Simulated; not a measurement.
# Collinear magnetic orders of hypothetical Cr3CdC, part 2 of 2

Does hypothetical Cr3CdC prefer parallel or opposed moments?

Plane-wave spin-polarised DFT; first run at LDA; each input names its own settings.

So far. Step 4 (Start 1: ferro +++): The run ends non-magnetic by the rule used here (no moment over 0.15 μB; the largest is 0.000).

### Step 5. Start 2: antiferro q=(0,0,1/2) +−+−+−

Level of this step: LDA; plane-wave spin-polarised DFT, collinear, default PAW files, self-consistent single point.

Wavevectors q are in fractions of the reciprocal vectors of the first cell as typed.

Now an order with opposed moments, at the same cutoff and smearing.

This order needs a doubled cell of 10 atoms.

Input file input.yaml:

```yaml
crystal:
  lattice:
    - [3.85504914, 0.0, 0.0]
    - [0.0, 3.85504914, 0.0]
    - [0.0, 0.0, 7.71009828]
  atoms:
    - { symbol: Cd, position: [0.0, 0.0, 0.0] }
    - { symbol: Cd, position: [0.0, 0.0, 0.5] }
    - { symbol: Cr, position: [0.0, 0.5, 0.25], spin: 2.5 }
    - { symbol: Cr, position: [0.0, 0.5, 0.75], spin: -2.5 }
    - { symbol: Cr, position: [0.5, 0.0, 0.25], spin: 2.5 }
    - { symbol: Cr, position: [0.5, 0.0, 0.75], spin: -2.5 }
    - { symbol: Cr, position: [0.5, 0.5, 0.0], spin: 2.5 }
    - { symbol: Cr, position: [0.5, 0.5, 0.5], spin: -2.5 }
    - { symbol: C, position: [0.5, 0.5, 0.25] }
    - { symbol: C, position: [0.5, 0.5, 0.75] }
magnetization:
  spin_polarized: true
kpoints:
  mp_grid: { grid: [10, 10, 5] }
hamiltonian:
  xc: lda
scf:
  occupations: { method: fermi_dirac, width: 0.1 }
checkpoint:
  write: ground.run
  compress: false
  write_wavefunctions: false
  write_every: 100000
```

Command:

```console
dft run input.yaml --threads 2 --pin off --max-ram 5120MiB --backend cpu --events-out ev --progress --plain --runs-dir out
```

Numbers of over 12 decimals in the logs are rounded to 6 here.

Log:

```text
Engine: dft, aarch64-unknown-linux-gnu
Pseudopotentials: kind: paw
Pseudopotential: Cd, paw, valence charge 20, recommended cutoff 420 eV (normal), Cd.paw
Pseudopotential: Cr, paw, valence charge 14, recommended cutoff 420 eV (normal), Cr.paw
Pseudopotential: C, paw, valence charge 4, recommended cutoff 420 eV (normal), C.paw
Functional definition: SPW92
  exchange = slater_x
  correlation = pw_c
Crystal: 10 atoms, lattice volume = 114.583 Å³
Basis set: ecut = 420 eV, 2281 PW (Γ)
Bands: 89, of which v1, the nominal top of the filled ones, is band 66 counted from 1 (65 counted from 0)
Symmetry: 8 space group operations
Space group: P4mm (ITA 99), of the structure as read, at distance tolerance 4.9e-5 Å
Magnetic group: BNS 99.168 (UNI 828), of the structure as read, at distance tolerance 4.9e-5 Å
k-points: 63 of 500 (time reversal used)
Non-local potential: Cd, projectors of the file, l = 0: 3, l = 1: 2, l = 2: 2, l = 3: 1
Non-local potential: Cr, projectors of the file, l = 0: 3, l = 1: 2, l = 2: 3, l = 3: 1
Non-local potential: C, projectors of the file, l = 0: 2, l = 1: 2, l = 2: 1
PAW form: soft (Blöchl's): semilocal exchange-correlation on the pseudo side does not see the compensation charge
PAW frozen core: Cd, regenerated for the run's functional, and the local potential with it (the file was generated under x = pbe(κ = 0.804, μ = 0.219515), c = pbe(β = 0.066725))
PAW frozen core: Cr, regenerated for the run's functional, and the local potential with it (the file was generated under x = pbe(κ = 0.804, μ = 0.219515), c = pbe(β = 0.066725))
PAW frozen core: C, regenerated for the run's functional, and the local potential with it (the file was generated under x = pbe(κ = 0.804, μ = 0.219515), c = pbe(β = 0.066725))
PAW one-centre angular grid: Cd, 590 points (default); XC on 64 Gauss nodes
PAW one-centre angular grid: Cr, 590 points (default); XC on 64 Gauss nodes
PAW one-centre angular grid: C, 110 points (default); XC on 64 Gauss nodes
Initial density: superposition of atomic densities (chi_scale 0.1, normalization cell, long waves kept (reshape's long-wave potential 0.00 eV rms))
Starting moments: Σ|m| = 15 μB on 6 of 10 sites
Starting magnetic order: antiferromagnet; a translation exchanges its spin sublattices: spin-degenerate at every k-point
Initial wavefunctions: pseudopotential atomic-orbital guess
Functional: x = slater, c = lda
SCF iter   1: F=—  HF=-36680.270263 eV  |F-HF|=—  |Δ(HF+E_count)|=         —  Δρ=1.73e-1 (↑1.73e-1 ↓1.73e-1)  dr2=5.58e1  dr2_m=1.95e1  M=0.000 μB ∫|m|=1.762 μB  β_m=0.30  ethr=3.10e-3  ⟨swp⟩=4.3  Hψ=16649  notcnv=0  defer=8
Mixer restart at iter 1: flushing history
preconditioner: auto → Kerker (q_TF=auto, 2.793 Å⁻¹)  [metal: Δε(μ)=0.006 eV  Ē_g=8.991 eV  σ=0.100 eV  W_gap=0.01  n_scr=38 (ndim 8)  ℏωp=28.6 eV  f_vac=0.000  D(μ)=8.21/eV (n_scr^D=76)]
[...]
SCF iter   5: F=—  HF=-36657.848826 eV  |F-HF|=—  |Δ(HF+E_count)|=   4.36e-2  Δρ=3.38e-3 (↑3.38e-3 ↓3.38e-3)  dr2=1.13e-2  dr2_m=8.20e-3  M=0.000 μB ∫|m|=0.286 μB  β_m=0.92  ethr=8.45e-5  ⟨swp⟩=2.0  Hψ=9055  notcnv=0  defer=143
SCF iter   6: F=—  HF=-36657.866688 eV  |F-HF|=—  |Δ(HF+E_count)|=   1.79e-2  Δρ=2.61e-3 (↑2.61e-3 ↓2.61e-3)  dr2=1.08e-2  dr2_m=3.86e-3  M=0.000 μB ∫|m|=0.169 μB  β_m=0.96  ethr=8.54e-6  ⟨swp⟩=2.0  Hψ=10905  notcnv=0  defer=143
SCF iter   7: F=—  HF=-36657.866387 eV  |F-HF|=—  |Δ(HF+E_count)|=   3.01e-4  Δρ=1.28e-3 (↑1.28e-3 ↓1.28e-3)  dr2=4.28e-4  dr2_m=1.61e-3  M=0.000 μB ∫|m|=0.116 μB  β_m=0.98  ethr=8.16e-6  ⟨swp⟩=2.3  Hψ=9132  notcnv=0  defer=148
SCF iter   8: F=—  HF=-36657.866243 eV  |F-HF|=—  |Δ(HF+E_count)|=   1.43e-4  Δρ=5.95e-4 (↑5.95e-4 ↓5.95e-4)  dr2=8.11e-4  dr2_m=1.43e-4  M=0.000 μB ∫|m|=0.038 μB  β_m=0.99  ethr=3.24e-7  ⟨swp⟩=2.1  Hψ=10159  notcnv=0  defer=148
SCF iter   9: F=—  HF=-36657.866232 eV  |F-HF|=—  |Δ(HF+E_count)|=   1.10e-5  Δρ=4.40e-4 (↑4.40e-4 ↓4.40e-4)  dr2=6.53e-4  dr2_m=2.64e-5  M=0.000 μB ∫|m|=0.016 μB  β_m=0.82  ethr=3.24e-7  ⟨swp⟩=2.0  Hψ=10155  notcnv=0  defer=148
[...]
SCF iter  11: F=—  HF=-36657.866168 eV  |F-HF|=—  |Δ(HF+E_count)|=   1.86e-5  Δρ=4.70e-5 (↑4.70e-5 ↓4.70e-5)  dr2=2.39e-6  dr2_m=1.67e-6  M=0.000 μB ∫|m|=0.004 μB  β_m=0.87  ethr=3.24e-8  ⟨swp⟩=2.1  Hψ=8806  notcnv=0  defer=147
SCF iter  12: F=—  HF=-36657.866169 eV  |F-HF|=—  |Δ(HF+E_count)|=   1.03e-6  Δρ=1.30e-5 (↑1.30e-5 ↓1.30e-5)  dr2=4.95e-7  dr2_m=9.33e-8  M=0.000 μB ∫|m|=0.001 μB  β_m=0.93  ethr=1.81e-9  ⟨swp⟩=2.1  Hψ=8192  notcnv=0  defer=147
SCF iter  13: F=—  HF=-36657.866169 eV  |F-HF|=—  |Δ(HF+E_count)|=   1.31e-8  Δρ=7.58e-6 (↑7.58e-6 ↓7.58e-6)  dr2=2.46e-7  dr2_m=3.15e-9  M=0.000 μB ∫|m|=0.000 μB  β_m=0.92  ethr=3.75e-10  ⟨swp⟩=2.0  Hψ=7784  notcnv=0  defer=147
SCF iter  14: F=—  HF=-36657.866169 eV  |F-HF|=—  |Δ(HF+E_count)|=   6.32e-8  Δρ=1.78e-6 (↑1.78e-6 ↓1.78e-6)  dr2=4.78e-9  dr2_m=2.02e-9  M=0.000 μB ∫|m|=0.000 μB  β_m=0.96  ethr=1.87e-10  ⟨swp⟩=2.2  Hψ=7882  notcnv=0  defer=147
SCF iter  15: F=—  HF=-36657.866169 eV  |F-HF|=—  |Δ(HF+E_count)|=   2.46e-9  Δρ=9.31e-7 (↑9.31e-7 ↓9.31e-7)  dr2=3.51e-9  dr2_m=3.55e-11  M=0.000 μB ∫|m|=0.000 μB  β_m=0.98  ethr=3.62e-12  ⟨swp⟩=2.0  Hψ=7727  notcnv=0  defer=147
SCF iter  16: F=-36657.866169 eV  HF=-36657.866169 eV  |F-HF|=1.43e-8  |Δ(HF+E_count)|=  7.71e-10  Δρ=1.48e-6 (↑1.48e-6 ↓1.48e-6)  dr2=1.48e-8  dr2_m=2.91e-12  M=0.000 μB ∫|m|=0.000 μB  ethr=2.66e-12  ⟨swp⟩=1.0  Hψ=13500  notcnv=0
SCF 1 converged in 16 iterations: F = -36657.866169 eV  dr2 = 1.48e-8
[...]
Symmetry: 4 space group operations
k-points: 108 of 500 (time reversal used)
[...]
Starting moments: Σ|m| = 15 μB on 6 of 10 sites; this step starts from the density that it was given
[...]
the translation (0, 0, 0.5) carries every atom to within crystal.symmetry.tolerance of an atom of its element with the starting moment reversed, but both spin channels are solved: the run starts from a saved state that isn't shown to keep it, or this solve from the single point that its walk made first
[...]
spin=Collinear: Kerker preconditioning applied to the charge; magnetization (m = ρ↑ − ρ↓) channel mixes plain (no charge-response kernel on spin).
[...]
```

Elapsed: 6.2 min, on 2 threads of Arm Neoverse V1, shared host; peak memory 1.6 GiB.

The run was cut off at its time limit.

### Step 6. Order 3, typed as antiferro q=(1/2,1/2,1/2) +−+−+−

A self-consistent run from these starting moments shows which magnetic state they lead to.

The cell is doubled to 10 atoms to hold this order.

input.yaml, the sections that differ from step 5:

```yaml
crystal:
  lattice:
    - [7.71009828, 0.0, 0.0]
    - [3.85504914, 3.85504914, 0.0]
    - [3.85504914, 0.0, 3.85504914]
  atoms:
    - { symbol: Cd, position: [0.0, 0.0, 0.0] }
    - { symbol: Cd, position: [0.5, 0.0, 0.0] }
    - { symbol: Cr, position: [0.5, 0.5, 0.5], spin: 2.5 }
    - { symbol: Cr, position: [0.0, 0.5, 0.5], spin: -2.5 }
    - { symbol: Cr, position: [0.0, 0.0, 0.5], spin: 2.5 }
    - { symbol: Cr, position: [0.5, 0.0, 0.5], spin: -2.5 }
    - { symbol: Cr, position: [0.0, 0.5, 0.0], spin: 2.5 }
    - { symbol: Cr, position: [0.5, 0.5, 0.0], spin: -2.5 }
    - { symbol: C, position: [0.75, 0.5, 0.5] }
    - { symbol: C, position: [0.25, 0.5, 0.5] }
kpoints:
  mp_grid: { grid: [5, 10, 10] }
# magnetization, hamiltonian, scf, checkpoint: as in step 5
```

Log:

```text
[...]
Crystal: 10 atoms, lattice volume = 114.583 Å³
Basis set: ecut = 420 eV, 2229 PW (Γ)
Bands: 89, of which v1, the nominal top of the filled ones, is band 66 counted from 1 (65 counted from 0)
Symmetry: 12 space group operations
[...]
k-points: 58 of 500
[...]
Starting moments: Σ|m| = 15 μB on 6 of 10 sites
[...]
k-point 0 ↑: bands = [... 62 lower, 17.4434, 17.9302, 17.9302, 17.9302, 18.7365, 18.7365, 18.7365, 18.8977, ... 19 higher]
  k-point 1 ↑: bands = [... 62 lower, 17.4944, 18.0010, 18.0916, 18.0916, 18.6871, 18.6871, 18.7118, 18.8654, ... 19 higher]
  k-point 2 ↑: bands = [... 62 lower, 17.6432, 18.1130, 18.1130, 18.2120, 18.5911, 18.5911, 18.5925, 18.6470, ... 19 higher]
  k-point 57 ↓: bands = [... 62 lower, 18.0304, 18.1240, 18.2203, 18.2502, 18.3924, 18.4401, 18.4682, 18.6947, ... 19 higher]
[key lines of the parts left out:]
SCF converged after 14 iterations
Magnetization: 0.0000 μB (66.0000 up, 66.0000 down)
Free energy (F): -36657.866170 eV
Fermi energy:    18.269478 eV
```

It took 3 min on 2 threads; peak memory 1.8 GiB; 6 min of CPU time.

The site moment vanishes on all atoms.

The run ends non-magnetic by the rule used here (no moment over 0.15 μB; the largest is 0.000).

### Step 7. Run 4 (antiferro q=(0,0,1/2) +−−++−)

This order needs a doubled cell of 10 atoms.

This run holds the same structure in another cell (a 7.710 → 3.855 Å, b 5.452 → 3.855 Å, c 5.452 → 7.710 Å, α 60.0 → 90.0°, β 45.0 → 90.0°, γ 45.0 → 90.0°).

input.yaml, the sections that differ from step 6:

```yaml
crystal:
  lattice:
    - [3.85504914, 0.0, 0.0]
    - [0.0, 3.85504914, 0.0]
    - [0.0, 0.0, 7.71009828]
  atoms:
    - { symbol: Cd, position: [0.0, 0.0, 0.0] }
    - { symbol: Cd, position: [0.0, 0.0, 0.5] }
    - { symbol: Cr, position: [0.0, 0.5, 0.25], spin: 2.5 }
    - { symbol: Cr, position: [0.0, 0.5, 0.75], spin: -2.5 }
    - { symbol: Cr, position: [0.5, 0.0, 0.25], spin: -2.5 }
    - { symbol: Cr, position: [0.5, 0.0, 0.75], spin: 2.5 }
    - { symbol: Cr, position: [0.5, 0.5, 0.0], spin: 2.5 }
    - { symbol: Cr, position: [0.5, 0.5, 0.5], spin: -2.5 }
    - { symbol: C, position: [0.5, 0.5, 0.25] }
    - { symbol: C, position: [0.5, 0.5, 0.75] }
kpoints:
  mp_grid: { grid: [10, 10, 5] }
# magnetization, hamiltonian, scf, checkpoint: as in step 6
```

Log:

```text
Engine: dft, aarch64-unknown-linux-gnu
Pseudopotentials: kind: paw
Pseudopotential: Cd, paw, valence charge 20, recommended cutoff 420 eV (normal), Cd.paw
Pseudopotential: Cr, paw, valence charge 14, recommended cutoff 420 eV (normal), Cr.paw
Pseudopotential: C, paw, valence charge 4, recommended cutoff 420 eV (normal), C.paw
Functional definition: SPW92
  exchange = slater_x
[...]
Error: SIGTERM received: cancelled ahead of the end of the searches for a lower state and the checks behind the self-consistent cycle: the result that stood is reported, with what was made of it, and may lie above the state on which the run would have ended. A resume of <dir> goes on from the state saved last, or from a result that was left at `state.next`, and makes the searches and checks that nothing else bars: give the resume the same folder of runs
Name the folder of runs with --runs-dir
[key lines of the parts left out:]
SCF converged after 17 iterations
Magnetization: 0.0000 μB (66.0000 up, 66.0000 down)
Free energy (F): -36657.866169 eV
Fermi energy:    18.269478 eV
```

Elapsed: 6.1 min, on 2 threads; peak memory 1.6 GiB.

The run was cut off at its time limit.

The program's message: “Error: SIGTERM received: cancelled ahead of the end of the searches for a lower state and the checks behind the self-consistent cycle: the result that stood is reported, with what was made of it, and …”

### Step 8. Results

- lowest state found: non-magnetic
- starts that kept a moment: 0 of 2

**Reading.** None of the 2 starts keeps a moment, so these runs find no magnetism at this level; orders in larger cells may still exist. The runs' energies spread over under 0.001 meV an atom. Not in the ranking, since the run did not finish: «antiferro q=(0,0,1/2) +−+−+−» and «antiferro q=(0,0,1/2) +−−++−». Over both relaxations the volume changed by -7.6 %. The shortest Cr–Cr distance went from 2.80 to 2.73 Å.

What this leaves open: Only free energies at a smearing of 0.1 eV are compared; with states at the Fermi level the differences shift at zero width. Only the starts of this study were tried; further patterns, canted and longer-period orders are not in the ranking. The compound is invented; its stability against other structures was not tested.

[Logs and program files are shortened in this print: banners, set-up blocks, solver, clock and traceback lines can be left out without a mark of their own.]

[Logs are printed without paths, hosts, clocks, repeated set-up lines and the standing remarks that a program may print on its own settings, such as how far it seeks lower states.]

[Hosts, paths, dates, database ids (printed as entryN), source tags and the programs' standing remarks are cut or masked in the printed files.]

[Where a cell is said to come from a database of computed structures, the database is the Materials Project.]
